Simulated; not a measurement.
# A T-VS2 monolayer in a cell of 3 units: does it distort?, part 4 of 4

Does a charge-density wave form in a T-VS2 monolayer in a cell of 3 units, and how would photoemission show it?

DFT, PBE, plane-wave PAW, default files, scalar-relativistic.

So far, work function, upper face (eV): step 2 (the plain sheet) 5.60; step 3 (relaxing the atoms) 5.59; step 4 (effective bands) 5.59.

## Step 5: Other settings

This step: DFT, PBE, plane-wave PAW, default files, scalar-relativistic; changed: accuracy = "low".

Other settings are tried.

The input, input.yaml:

```yaml
crystal:
  lattice:
    - [4.904497842, 2.831613149, 0.0]
    - [-4.904497842, 2.831613149, 0.0]
    - [0.0, 0.0, 17.8404779263]
  atoms:
    - { symbol: S, position: [0.0009820608, 0.668748427, 0.5822236781] }
    - { symbol: S, position: [0.6677439423, 0.0022541793, 0.5822010492] }
    - { symbol: S, position: [0.3342084181, 0.335465977, 0.5821461044] }
    - { symbol: V, position: [0.0007870407, 0.001630246, 0.5016789223], spin: 2.0 }
    - { symbol: V, position: [0.6673799501, 0.3355352676, 0.5017046288], spin: 2.0 }
    - { symbol: V, position: [0.3344932197, 0.6692647256, 0.5016973258], spin: 2.0 }
    - { symbol: S, position: [0.6676119281, 0.6688166036, 0.4211461014] }
    - { symbol: S, position: [0.0010055467, 0.3355154005, 0.4212827867] }
    - { symbol: S, position: [0.3343327435, 1.0022020732, 0.4211491834] }
magnetization:
  spin_polarized: true
kpoints:
  mp_grid: { grid: [12, 12, 1] }
scf:
  occupations: { method: fermi_dirac, width: 0.02 }
  n_extra_bands: 11
hamiltonian:
  xc: pbe
  pseudopotentials: { kind: paw }
output:
  forces: true
  write_potential: true
  volumetric_format: []
  dos:
    projected: true
    de: 0.05
    e_range: [-30, 12]
    method: { smearing: { sigma: 0.15, scheme: gaussian } }
accuracy: low
```

Started as:

```
> dft run input.yaml --threads 4 --pin off --max-ram 12288MiB --backend cpu --events-out ev --progress --plain --runs-dir out
```

Numbers of over 12 decimals in the logs are rounded to 6 here.

What it wrote:

```text
[...]
Crystal: 9 atoms, lattice volume = 495.524 Å³
Basis set: ecut = 420 eV, 9719 PW (Γ), exchange–correlation on 80×80×240 points (8 copies of the dense FFT grid, shifted against one another)
Bands: 49, of which v1, the nominal top of the filled ones, is band 38 counted from 1 (37 counted from 0)
Symmetry: 1 space group operations
[...]
k-points: 74 of 144 (time reversal used)
[...]
Starting moments: Σ|m| = 6 μB on 3 of 9 sites
[...]
SCF iter   1: F=—  HF=-14161.411309 eV  |F-HF|=—  |Δ(HF+E_count)|=         —  Δρ=4.42e-2 (↑4.42e-2 ↓1.81e-2)  dr2=8.86e0  dr2_m=3.41e0  M=1.839 μB ∫|m|=2.478 μB  β_m=0.30  ethr=3.10e-3  ⟨swp⟩=12.9  Hψ=33643  notcnv=0
[...]
SCF iter  12: F=-14157.321253 eV  HF=-14157.321253 eV  |F-HF|=1.79e-8  |Δ(HF+E_count)|=   4.02e-8  Δρ=1.77e-6 (↑1.77e-6 ↓1.27e-6)  dr2=3.85e-8  dr2_m=2.86e-9  M=1.902 μB ∫|m|=2.570 μB  ethr=1.33e-10  ⟨swp⟩=15.4  Hψ=56168  notcnv=0
SCF 1 converged in 12 iterations: F = -14157.321253 eV  dr2 = 3.85e-8
[...]
SCF converged after 12 iterations
Magnetization: 1.9019 μB (38.4509 up, 36.5491 down)
Absolute magnetization: 2.5697 μB (∫|ρ↑−ρ↓|, with the PAW one-centre terms)
[...]
Per-site moments (μB) at R_I (Å): [(-0.036847, 0.977969), (-0.036881, 0.978047), (-0.036896, 0.977801), (0.597298, 0.977944), (0.597187, 0.977801), (0.597340, 0.978047), (-0.036851, 0.977944), (-0.037004, 0.978577), (-0.036844, 0.978055)]
Free energy (F): -14157.321253 eV
[...]
Internal energy: -14157.315022 eV  (E = F + TS)
E sigma→0 (E₀):  -14157.318138 eV
Entropy (-TS):   -0.006231 eV (-0.692 meV/atom)
Fermi energy:    -0.980811 eV
[...]
--- Forces (eV/Å), atoms counted from 1 ---
  atom   1  S     -0.00181486     0.00031500     0.00522222
  atom   2  S     -0.00014514    -0.00177260     0.00556527
  atom   3  S     -0.00014384     0.00087590     0.00928341
  atom   4  V     -0.00465801     0.00481660     0.00044731
  atom   5  V      0.00403551     0.00192759    -0.00170934
  atom   6  V      0.00334716    -0.00411026    -0.00072835
  atom   7  S     -0.00019780    -0.00084526    -0.00387424
  atom   8  S     -0.00019824    -0.00095970    -0.00937398
  atom   9  S     -0.00022366    -0.00024776    -0.00484024
  max |Σ_I F_I| component: 7.92e-6 eV/Å
--- Band table (eV; the first three rows and the last of 148) ---
  k-point 0 ↑: bands = [... 34 lower, -1.5243, -1.5242, -0.9588, -0.7653, -0.7650, -0.6881, -0.6878, -0.3651, ... 7 higher]
  k-point 1 ↑: bands = [... 34 lower, -1.6605, -1.6527, -1.0958, -0.7302, -0.7091, -0.6723, -0.6185, -0.3772, ... 7 higher]
  k-point 2 ↑: bands = [... 34 lower, -2.0719, -1.9305, -1.1913, -0.8619, -0.7551, -0.5049, -0.4533, -0.3926, ... 7 higher]
  k-point 73 ↓: bands = [... 34 lower, -2.3568, -2.3527, -1.3095, -0.5392, -0.5371, -0.0062, -0.0032, 0.1217, ... 7 higher]
```

Elapsed: 2.4 min, on 4 threads of Arm Neoverse V2, shared host; peak memory 2.5 GiB; 9.3 min of CPU time.

Residual by cycle:

cycle, log10 residual and a bar from the least value:
```
        1        0.9 ##############################
        2        0.2 ###########################
        3       -0.7 ########################
        4       -1.7 #####################
        5       -2.3 ##################
        6       -4.0 ############
        7       -4.6 ##########
        8       -4.6 ##########
        9       -5.8 ######
       10       -6.4 ####
       11       -6.9 ##
       12       -7.4
```

The setting was moved on purpose (accuracy = "low"), yet the run converged, and its energy lies within 1 meV an atom of the base run's, at the same geometry.

## Step 6: Results

- least gap of the main run, on its meshes and path: under 0.05 eV or none
- weight of the stored levels near the edges (6 eV each way at most) held by levels of under half a state: 2 %, in 2.0 levels a point
- work function, upper face: 5.59 eV
- strongest listed peak within 13 eV of the zero, at 1486.7 eV: 12.4 eV binding, mostly S 3s
- strongest listed peak within 13 eV of the zero, at 21.2 eV: 3.0 eV binding, mostly S 3p
- V 3d centre of the filled part: -3.10 eV (3.8 states an atom)
- DOS at the Fermi level, a formula unit's cell: 1.48 against 1.40 states/eV in the plain cell (other meshes)

In words: In a T-VS2 monolayer in a cell of 3 units, 90 % of the unfolded weight of the stored levels near the edges (6 eV each way at most) lies in levels of weight 0.8 or more, which follow one band of the small cell, and 2 % in levels under 0.5 (counting the strongest levels, 40 or so a point); close or degenerate levels can share a band's weight without a visible splitting, and the cell has no clear gap on its mesh. The gain in energy isn't known, since no plain cell was relaxed on a matching mesh. After relaxation the atoms stand up to 0.00 Å off the plain lattice's sites, so the start's displacements died away: from this one start no distortion of this period was found. At 21.2 eV the valence spectrum has its highest listed peaks within 10.8 eV at 0.3 eV (V 3d), 3.0 eV (S 3p) and 4.5 eV (S 3p). At 1486.7 eV the valence spectrum has its highest listed peaks within 13 eV at 3.0 eV (S 3p), 4.5 eV (S 3p) and 12.4 eV (S 3s). The shell named is the one with most of the intensity, cross sections included, not always the one with most states there. In the main run, from 1486.7 eV towards hard X-rays the S 3s share grows by 27 points, as its cross section falls more slowly with photon energy than those of the shells it gains on. The state is magnetic, reached from one typed start. The structure comes from a computed Materials Project entry, not from a measurement. Small or evenly spaced maxima in the DOS and spectra can be ripples of the k-mesh. Point labels of the unfolded spectra are those of the small cell's ideal zone; band tables of other cells use their own zones, and a strained cell shifts the points a little. In an ordered cell, fractional weights come from the new period, which folds the small cell's bands onto each other and mixes them.

[Logs are printed without paths, hosts, clocks, repeated set-up lines and the standing remarks that a program may print on its own settings, such as how far it seeks lower states.]

[Hosts, paths, dates, database ids (printed as entryN), source tags and the programs' standing remarks are cut or masked in the printed files.]

[Maps of the electrostatic potential energy from the program leave out the sawtooth potential of an applied field or a dipole correction, so their vacuum need not be flat; work functions include it.]
